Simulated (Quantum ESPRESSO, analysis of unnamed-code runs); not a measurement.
# MgF2 (P4_2/mnm), nudged elastic band: V_F hop (2.6 Å) (q = 0) (Quantum ESPRESSO), part 2 of 3

How high is the barrier when F changes place in MgF2 (P4_2/mnm)? The case: V_F hop (2.6 Å), charge 0, in a cell of 72 host atoms with 1 F taken out.

Quantum ESPRESSO 7.5; Quantum ESPRESSO plane-wave DFT, PBEsol, GBRV 1.5 PBEsol potentials; nudged elastic band between two relaxed defect structures.

So far: The starting structure; Relaxation of the start point, charge 0.

## (3) Relaxation of the end point, charge 0

Level of this step: Quantum ESPRESSO plane-wave DFT, PBEsol, GBRV 1.5 PBEsol potentials; relaxation of all atoms of a defect supercell (Quantum ESPRESSO).

The end point is relaxed in the same cell and settings, so that the two energies compare. Atoms more than 3.2 Å from the middle of the hop start where the first relaxation left them, the nearer ones on or close to their ideal places, with small random displacements.

Contents of pw.in:

```
&CONTROL
  calculation = 'relax'
  prefix = 'pwscf'
  outdir = './tmp'
  pseudo_dir = './pseudo'
  tprnfor = .true.
  disk_io = 'low'
  nstep = 70
  forc_conv_thr = 0.00078
  etot_conv_thr = 0.0001
/
&SYSTEM
  ibrav = 0
  nat = 71
  ntyp = 2
  ecutwfc = 36
  ecutrho = 288
  nbnd = 289
  occupations = 'fixed'
  nspin = 2
  starting_magnetization(1) = 0.05
  starting_magnetization(2) = 0.0714
  tot_magnetization = 1
  nosym = .true.
/
&ELECTRONS
  conv_thr = 7d-08
  electron_maxstep = 100
  mixing_beta = 0.3
/
&IONS
  ion_dynamics = 'bfgs'
/
ATOMIC_SPECIES
Mg    24.3050 mg_pbesol_v1.4.uspp.F.UPF
F     18.9984 f_pbesol_v1.4.uspp.F.UPF
CELL_PARAMETERS angstrom
   9.1949209707    0.0000000000    0.0000000000
   0.0000000000    9.1949209707    0.0000000000
   0.0000000000    0.0000000000    9.1306547926
ATOMIC_POSITIONS crystal
Mg     0.2483579012    0.2498305646    0.1664240688
Mg    -0.0000488620   -0.0005151505   -0.0010921928
[... 4 atom lines left out ...]
Mg     0.2489108977    0.2506499959    0.5002499725
[... 1 atom line left out ...]
F      0.3484769577    0.3485334495    0.3322402528
[... 5 atom lines left out ...]
F      0.3478523217    0.3493752142    0.6667833743
[... 9 atom lines left out ...]
Mg     0.2511257840    0.7494087153    0.5010039270
[... 16 atom lines left out ...]
Mg     0.7502257363    0.2500480334    0.5006030266
[... 4 atom lines left out ...]
F      0.4005725709    0.5990544427    0.4996360725
[... 5 atom lines left out ...]
F      0.5991217977    0.4007821392    0.8327189633
[... 6 atom lines left out ...]
Mg     0.7493377074    0.7496014015    0.4991190016
Mg     0.4990534702    0.5005207158    0.3332070859
[... 2 atom lines left out ...]
F      0.6510886133    0.6524589135    0.3335397921
[... 2 atom lines left out ...]
Mg     0.5004279767    0.5009613604    0.6663901393
[... 2 atom lines left out ...]
F      0.6515594963    0.6504007561    0.6664232231
F      0.5995993288    0.9012894380    0.8341472644
K_POINTS gamma
```

Launch:

```bash
OMP_NUM_THREADS=1 mpirun -n 4 pw.x -in pw.in > pw.out
```

The program printed:

```text
[shortened: banners, details of potentials and solvers, and blank lines are left out]
[banner, memory and clock lines left out]
     gamma-point specific algorithms are used
     Message from routine setup:
     the system is metallic, specify occupations
     one sub-group per band group will be used
     bravais-lattice index     =            0
     lattice parameter (alat)  =      17.3759  a.u.
     unit-cell volume          =    5209.4818 (a.u.)^3
     number of atoms/cell      =           71
     number of atomic types    =            2
     number of electrons       =       569.00 (up: 285.00, down: 284.00)
     number of Kohn-Sham states=          289
     kinetic-energy cutoff     =      36.0000  Ry
     charge density cutoff     =     288.0000  Ry
     scf convergence threshold =      7.0E-08
     mixing beta               =       0.3000
     number of iterations used =            8  plain     mixing
     energy convergence thresh.=      1.0E-04
     force convergence thresh. =      7.8E-04
     Exchange-correlation= SLA  PW   PSX  PSC
                           (   1   4  10   8   0   0   0)
     nstep                     =           70
     crystal axes: (cart. coord. in units of alat)
               a(1) = (   1.000000   0.000000   0.000000 )
               a(2) = (   0.000000   1.000000   0.000000 )
               a(3) = (   0.000000   0.000000   0.993011 )
     PseudoPot. # 1 for Mg read from file:
     mg_pbesol_v1.4.uspp.F.UPF
     Pseudo is Ultrasoft, Zval = 10.0
[...]
PseudoPot. # 2 for F  read from file:
     f_pbesol_v1.4.uspp.F.UPF
     Pseudo is Ultrasoft, Zval =  7.0
     atomic species   valence    mass     pseudopotential
     Mg               10.00    24.30500     Mg( 1.00)
     F                 7.00    18.99840     F ( 1.00)
     Starting magnetic structure
     atomic species   magnetization
     Mg              0.050
     F               0.071
     No symmetry found
     site n.     atom                  positions (alat units)
         1        Mg     tau(   1) = (   0.2483579   0.2498306   0.1652609  )
         2        Mg     tau(   2) = (  -0.0000489  -0.0005152  -0.0010846  )
         3        F      tau(   3) = (   0.3476443   0.3477311  -0.0006336  )
         4        F      tau(   4) = (   0.4001520   0.0988425   0.1657490  )
         5        F      tau(   5) = (   0.1510976   0.1507226  -0.0007687  )
         6        F      tau(   6) = (   0.0974741   0.4008018   0.1655024  )
         7        Mg     tau(   7) = (   0.2489109   0.2506500   0.4967536  )
         8        Mg     tau(   8) = (   0.0007842  -0.0007773   0.3315908  )
[...]
number of k points=     1
                       cart. coord. in units 2pi/alat
        k(    1) = (   0.0000000   0.0000000   0.0000000), wk =   1.0000000
     Dense  grid:   214989 G-vectors     FFT dimensions: (  96,  96,  96)
     Smooth grid:    75957 G-vectors     FFT dimensions: (  72,  72,  72)
     Generating pointlists ...
     new r_m :   0.0874 (alat units)  1.5195 (a.u.) for type    1
     new r_m :   0.0874 (alat units)  1.5195 (a.u.) for type    2
     starting charge     561.7945, renormalised to     569.0000
     Self-consistent Calculation
     iteration #  1     ecut=    36.00 Ry     beta= 0.30
     total energy              =   -5293.03494664 Ry
     estimated scf accuracy    <       5.19008662 Ry
     total magnetization       =     1.00 Bohr mag/cell
     absolute magnetization    =     4.00 Bohr mag/cell
     iteration #  2     ecut=    36.00 Ry     beta= 0.30
     total energy              =   -5293.46389819 Ry
     estimated scf accuracy    <       0.94666200 Ry
     total magnetization       =     1.00 Bohr mag/cell
[...]
[... 47 further cycles ...]
[...]
iteration #  5     ecut=    36.00 Ry     beta= 0.30
     total energy              =   -5293.61743301 Ry
     estimated scf accuracy    <          1.4E-09 Ry
     total magnetization       =     1.00 Bohr mag/cell
     absolute magnetization    =     1.02 Bohr mag/cell
     iteration #  6     ecut=    36.00 Ry     beta= 0.30
     Magnetic moment per site  (integrated on atomic sphere of radius R)
     atom   1 (R=0.087)  charge=  8.0411  magn=  0.0005
     atom   2 (R=0.087)  charge=  8.0410  magn=  0.0002
     atom   3 (R=0.087)  charge=  6.4629  magn=  0.0002
     atom   4 (R=0.087)  charge=  6.4630  magn=  0.0002
     atom   5 (R=0.087)  charge=  6.4638  magn=  0.0001
     atom   6 (R=0.087)  charge=  6.4630  magn=  0.0002
     atom   7 (R=0.087)  charge=  8.0406  magn=  0.0004
     atom   8 (R=0.087)  charge=  8.0407  magn=  0.0002
[...]
End of self-consistent calculation
 ------ SPIN UP ------------
          k = 0.0000 0.0000 0.0000 (  9503 PWs)   bands (ev):
   -68.3856 -68.3485 -68.3458 -68.2408 -68.1994 -68.1964 -68.1915 -68.1906
   -68.1892 -68.1891 -68.1888 -68.1884 -68.1880 -68.1880 -68.1878 -68.1869
   -68.1868 -68.1860 -68.1847 -68.1846 -68.1841 -68.1831 -68.1787 -68.1729
   -35.3694 -35.3663 -35.3615 -35.3524 -35.3441 -35.3316 -35.3200 -35.3129
   -35.3101 -35.2338 -35.2270 -35.2164 -35.2010 -35.1933 -35.1931 -35.1917
   -35.1913 -35.1910 -35.1904 -35.1903 -35.1895 -35.1894 -35.1882 -35.1873
   -35.1856 -35.1845 -35.1825 -35.1823 -35.1822 -35.1810 -35.1798 -35.1790
   -35.1752 -35.1747 -35.1745 -35.1731 -35.1726 -35.1724 -35.1721 -35.1716
[...]
11.4113
 ------ SPIN DOWN ----------
          k = 0.0000 0.0000 0.0000 (  9503 PWs)   bands (ev):
   -68.3644 -68.3273 -68.3247 -68.2397 -68.1989 -68.1959 -68.1913 -68.1902
   -68.1888 -68.1886 -68.1883 -68.1881 -68.1878 -68.1874 -68.1873 -68.1867
   -68.1863 -68.1855 -68.1844 -68.1840 -68.1839 -68.1826 -68.1785 -68.1720
   -35.3485 -35.3428 -35.3334 -35.3198 -35.3097 -35.3078 -35.3020 -35.2948
   -35.2921 -35.2328 -35.2260 -35.2147 -35.2004 -35.1930 -35.1926 -35.1910
   -35.1909 -35.1905 -35.1899 -35.1897 -35.1888 -35.1887 -35.1879 -35.1867
   -35.1852 -35.1840 -35.1820 -35.1818 -35.1815 -35.1807 -35.1793 -35.1783
   -35.1745 -35.1742 -35.1742 -35.1727 -35.1720 -35.1717 -35.1717 -35.1711
[...]
11.6584
     highest occupied, lowest unoccupied level (ev):     7.2750    8.5623
!    total energy              =   -5293.61743302 Ry
     estimated scf accuracy    <          2.1E-10 Ry
     The total energy is the sum of the following terms:
     one-electron contribution =   -3374.84174295 Ry
     hartree contribution      =    1872.62633046 Ry
     xc contribution           =    -838.31162558 Ry
     ewald contribution        =   -2953.09039495 Ry
     total magnetization       =     1.00 Bohr mag/cell
     absolute magnetization    =     1.02 Bohr mag/cell
     convergence has been achieved in   6 iterations
     Forces acting on atoms (cartesian axes, Ry/au):
     atom    1 type  1   force =     0.00051264    0.00005463    0.00012619
     atom    2 type  1   force =    -0.00071320    0.00020379    0.00032349
     atom    3 type  2   force =    -0.00027816    0.00021904   -0.00029295
     atom    4 type  2   force =    -0.00036455    0.00004809    0.00005227
     atom    5 type  2   force =    -0.00000989    0.00002898   -0.00015147
     atom    6 type  2   force =     0.00024775   -0.00005169    0.00019776
     atom    7 type  1   force =     0.00003125   -0.00019132   -0.00028907
     atom    8 type  1   force =     0.00036854   -0.00025552   -0.00016267
[...]
Total force =     0.004158     Total SCF correction =     0.000067
     Energy error            =      3.4E-05 Ry
     Gradient error          =      8.1E-04 Ry/Bohr
     number of scf cycles    =   9
     number of bfgs steps    =   8
     energy             old  =   -5293.6173987544 Ry
     energy             new  =   -5293.6174330167 Ry
     CASE: energy            _new < energy            _old
     new trust radius        =       0.0060739342 bohr
     new conv_thr            =       0.0000000007 Ry
ATOMIC_POSITIONS (crystal)
Mg               0.2494031886        0.2495107193        0.1664612035
Mg               0.0001269476       -0.0004131598       -0.0000148890
F                0.3480572225        0.3481722467        0.0000576881
F                0.4011705078        0.0982890369        0.1666895596
F                0.1512747754        0.1511119656       -0.0000745662
F                0.0980453337        0.4012568618        0.1665350559
Mg               0.2499357784        0.2499429266        0.4999440928
Mg              -0.0001656355       -0.0002301637        0.3335414754
[...]
Generating pointlists ...
     Self-consistent Calculation
     iteration #  1     ecut=    36.00 Ry     beta= 0.30
     total energy              =   -5293.61747238 Ry
     estimated scf accuracy    <       0.00001401 Ry
     total magnetization       =     1.00 Bohr mag/cell
     absolute magnetization    =     1.02 Bohr mag/cell
     iteration #  2     ecut=    36.00 Ry     beta= 0.30
     total energy              =   -5293.61747057 Ry
     estimated scf accuracy    <       0.00000491 Ry
     total magnetization       =     1.00 Bohr mag/cell
[...]
iteration #  5     ecut=    36.00 Ry     beta= 0.30
     total energy              =   -5293.61747131 Ry
     estimated scf accuracy    <          3.0E-09 Ry
     total magnetization       =     1.00 Bohr mag/cell
     absolute magnetization    =     1.02 Bohr mag/cell
     iteration #  6     ecut=    36.00 Ry     beta= 0.30
     Magnetic moment per site  (integrated on atomic sphere of radius R)
     atom   1 (R=0.087)  charge=  8.0412  magn=  0.0005
     atom   2 (R=0.087)  charge=  8.0410  magn=  0.0002
     atom   3 (R=0.087)  charge=  6.4629  magn=  0.0002
     atom   4 (R=0.087)  charge=  6.4630  magn=  0.0002
     atom   5 (R=0.087)  charge=  6.4639  magn=  0.0001
     atom   6 (R=0.087)  charge=  6.4629  magn=  0.0002
     atom   7 (R=0.087)  charge=  8.0406  magn=  0.0004
     atom   8 (R=0.087)  charge=  8.0407  magn=  0.0002
[...]
End of self-consistent calculation
 ------ SPIN UP ------------
          k = 0.0000 0.0000 0.0000 (  9503 PWs)   bands (ev):
   -68.3846 -68.3481 -68.3471 -68.2414 -68.2002 -68.1951 -68.1930 -68.1921
   -68.1911 -68.1906 -68.1893 -68.1889 -68.1888 -68.1878 -68.1875 -68.1870
   -68.1864 -68.1860 -68.1859 -68.1841 -68.1839 -68.1809 -68.1801 -68.1692
   -35.3684 -35.3652 -35.3604 -35.3527 -35.3447 -35.3319 -35.3205 -35.3127
   -35.3112 -35.2345 -35.2277 -35.2171 -35.2009 -35.1951 -35.1940 -35.1933
   -35.1909 -35.1907 -35.1906 -35.1903 -35.1898 -35.1887 -35.1883 -35.1881
   -35.1857 -35.1847 -35.1839 -35.1828 -35.1818 -35.1816 -35.1795 -35.1787
   -35.1765 -35.1760 -35.1747 -35.1745 -35.1735 -35.1720 -35.1719 -35.1715
[...]
11.4091
 ------ SPIN DOWN ----------
          k = 0.0000 0.0000 0.0000 (  9503 PWs)   bands (ev):
   -68.3634 -68.3269 -68.3259 -68.2404 -68.1996 -68.1945 -68.1929 -68.1919
   -68.1907 -68.1904 -68.1891 -68.1885 -68.1884 -68.1872 -68.1869 -68.1865
   -68.1861 -68.1855 -68.1854 -68.1835 -68.1833 -68.1806 -68.1799 -68.1683
   -35.3474 -35.3417 -35.3324 -35.3201 -35.3094 -35.3088 -35.3025 -35.2945
   -35.2931 -35.2336 -35.2266 -35.2154 -35.2003 -35.1949 -35.1937 -35.1928
   -35.1906 -35.1901 -35.1899 -35.1897 -35.1891 -35.1881 -35.1878 -35.1874
   -35.1853 -35.1844 -35.1835 -35.1825 -35.1812 -35.1810 -35.1790 -35.1780
   -35.1762 -35.1757 -35.1742 -35.1739 -35.1730 -35.1715 -35.1713 -35.1710
[...]
11.6577
     highest occupied, lowest unoccupied level (ev):     7.2722    8.5608
!    total energy              =   -5293.61747131 Ry
     estimated scf accuracy    <          5.1E-10 Ry
     The total energy is the sum of the following terms:
     one-electron contribution =   -3374.77072401 Ry
     hartree contribution      =    1872.59094618 Ry
     xc contribution           =    -838.31073240 Ry
     ewald contribution        =   -2953.12696108 Ry
     total magnetization       =     1.00 Bohr mag/cell
     absolute magnetization    =     1.02 Bohr mag/cell
     convergence has been achieved in   6 iterations
     Forces acting on atoms (cartesian axes, Ry/au):
     atom    1 type  1   force =     0.00023896    0.00023749   -0.00004185
     atom    2 type  1   force =    -0.00070321    0.00031062    0.00032891
     atom    3 type  2   force =    -0.00013348    0.00036556   -0.00031231
     atom    4 type  2   force =    -0.00015915   -0.00016327    0.00009227
     atom    5 type  2   force =    -0.00031536   -0.00027164   -0.00006447
     atom    6 type  2   force =     0.00025378   -0.00013086    0.00028411
     atom    7 type  1   force =     0.00021060    0.00012935   -0.00006460
     atom    8 type  1   force =     0.00014178    0.00008017    0.00007190
[...]
Total force =     0.003315     Total SCF correction =     0.000104
     Energy error            =      3.8E-05 Ry
     Gradient error          =      7.0E-04 Ry/Bohr
     bfgs converged in  10 scf cycles and   9 bfgs steps
     (criteria: energy <  1.0E-04 Ry, force <  7.8E-04 Ry/Bohr)
     End of BFGS Geometry Optimization
     Final energy             =   -5293.6174713129 Ry
Begin final coordinates
ATOMIC_POSITIONS (crystal)
Mg               0.2494031886        0.2495107193        0.1664612035
Mg               0.0001269476       -0.0004131598       -0.0000148890
F                0.3480572225        0.3481722467        0.0000576881
F                0.4011705078        0.0982890369        0.1666895596
F                0.1512747754        0.1511119656       -0.0000745662
F                0.0980453337        0.4012568618        0.1665350559
Mg               0.2499357784        0.2499429266        0.4999440928
Mg              -0.0001656355       -0.0002301637        0.3335414754
[...]
End final coordinates
```

Relaxation path:

| step | energy less that of the first step (eV) |
| --- | --- |
| 0 | 0.0000 |
| 1 | -0.0238 |
| 2 | -0.0387 |
| 3 | -0.0461 |
| 4 | -0.0474 |
| 5 | -0.0488 |
| 6 | -0.0502 |
| 7 | -0.0506 |
| 8 | -0.0511 |
| 9 | -0.0516 |

The atoms that moved most (Å):

| atom | dx | dy | dz | length |
| --- | --- | --- | --- | --- |
| F47 | 0.031 | -0.030 | 0.002 | 0.043 |
| Mg67 | -0.004 | -0.011 | 0.020 | 0.023 |
| F63 | 0.019 | 0.007 | -0.006 | 0.021 |
| Mg61 | 0.008 | -0.008 | -0.018 | 0.021 |
| Mg55 | -0.018 | 0.006 | 0.002 | 0.019 |
| F53 | -0.005 | 0.003 | 0.018 | 0.019 |
| F33 | 0.006 | 0.003 | -0.017 | 0.018 |
| F10 | -0.001 | -0.017 | 0.002 | 0.017 |

Neighbours of F47 at the end:

| atom | distance (Å) |
| --- | --- |
| Mg61 | 1.983 |
| Mg67 | 1.983 |
| Mg25 | 1.993 |
| F64 | 2.782 |
| F15 | 2.784 |
| F9 | 2.784 |
| F70 | 2.786 |
| F28 | 2.814 |
| F34 | 2.814 |
| F27 | 2.815 |
| F32 | 2.816 |

Numbers from this step:

| Quantity | Value |
| --- | --- |
| total moment | 1.0000 μB |
| integral of the absolute spin density | 1.016 μB |
| highest filled level | 7.272 eV |
| lowest empty level | 8.561 eV |
| r.m.s. move of the farther half of the atoms | 0.003089 Å |
| largest move from the ideal geometry of this structure, a common shift of the far atoms taken out | 0.03478 Å |

The relaxation gained 0.052 eV and ended with a largest force component of 0.018 eV/Å. The end lies within 1 meV of the start.

(Continued in part 3 of 3.)

[Logs are printed without paths, hosts, clocks, repeated set-up lines and the standing remarks that a program may print on its own settings, such as how far it seeks lower states.]

[Hosts, paths, dates, database ids (printed as entryN), source tags and the programs' standing remarks are cut or masked in the printed files.]
